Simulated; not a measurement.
## ZnS (F-43m): largest Born charge in size, a third of the trace against volume, fitted and tested on a withheld row

The database entry behind the starting cell differs from later determinations by our own check (about 0.1 % short), so it need not match the best structure at ambient conditions.

System: ZnS (F-43m), 1 S and 1 Zn in the cell. From the study “ZnS (F-43m): zone-centre modes under pressure”.

Method: DFT LDA, scalar-relativistic, plane waves, PAW; PAW set soft_1. Settings shared by all rows: cutoff 420 eV. The PAW files were made for PBE; the program adapts parts of them to the functional of the run, but their partial waves stay those of PBE, an approximation that was not tested in this session. Only the zone centre was solved, so an instability at another wavevector cannot show here.

Each row is one cell with its response, relaxed at fixed volume as far as symmetry leaves anything free; energies are extrapolated to zero smearing, and E0 is that at rest; shape and atoms are relaxed in each cell where symmetry leaves them free.

Results; the value marked ? is withheld:

```csv
volume (Å³/atom),"largest Born charge in size, a third of the trace (e)"
16.718,1.7449
17.089,1.7776
17.461,1.8093
17.832,1.8399
18.204,1.8695
18.389,1.8839
18.575,1.8981
18.947,1.9260
19.318,?
19.69,1.9791
```

Q: What largest Born charge in size, a third of the trace should the row at volume = 19.318 Å³/atom hold? Fit a suitable law to the other rows.

**Law.** No simple law fixes how Z* follows the volume; over a few percent its logarithm is smooth, so a cubic in u = ln(V/18.389) is fitted. In symbols, ln Z* = c0 + c1 u + c2 u² + c3 u³, with largest Born charge in size, a third of the trace in e.

**Fit.** Least squares on 9 rows gives c0 = 0.63334, c1 = 0.753161, c2 = -0.502172 and c3 = 0.375455.

```csv
volume (Å³/atom),ln Z*,computed,fit,computed − fit
16.718,0.5567,1.7449,1.74492,-0.00002
17.089,0.5753,1.7776,1.77762,-0.00002
17.461,0.5929,1.8093,1.80930,0.00000
17.832,0.6097,1.8399,1.83986,0.00004
18.204,0.6257,1.8695,1.86950,0.00000
18.389,0.6333,1.8839,1.88389,0.00001
18.575,0.6409,1.8981,1.89813,-0.00003
18.947,0.6554,1.9260,1.92594,0.00006
19.69,0.6826,1.9791,1.97901,0.00009
```

At u = 0 the slope d ln Z* / d ln V is 0.753, so Z* rises as the cell expands.

**Prediction.** At volume = 19.318 Å³/atom, the fit gives ln Z* = 0.6693, so the law predicts 1.95284 e. The computed value is 1.9529 e, within one unit of its last digit of the prediction. The row lies between fitted rows, so this is an interpolation.

Measured cost of this study's runs, whether or not they are used above (LDA, ZnS, 2 atoms, cutoff 420 eV), all on 4 threads of Intel Xeon at 2.80GHz (Skylake/Cascade Lake), shared host:

| run | k-mesh | runs | wall time |
| --- | --- | --- | --- |
| cell relaxation | 10×10×10 | 1 | 4.4 s |
| cell relaxation | 12×12×12 | 1 | 3.6 s |
| DFPT phonons and Raman tensors | 12×12×12 | 1 | 72 s |
| SCF | 12×12×12 | 9 | 0.91 to 1 s each |
| DFPT phonons | 12×12×12 | 9 | 23 to 25 s each |

[Logs are printed without paths, hosts, clocks, repeated set-up lines and the standing remarks that a program may print on its own settings, such as how far it seeks lower states.]

[Hosts, paths, dates, database ids (printed as entryN), source tags and the programs' standing remarks are cut or masked in the printed files.]
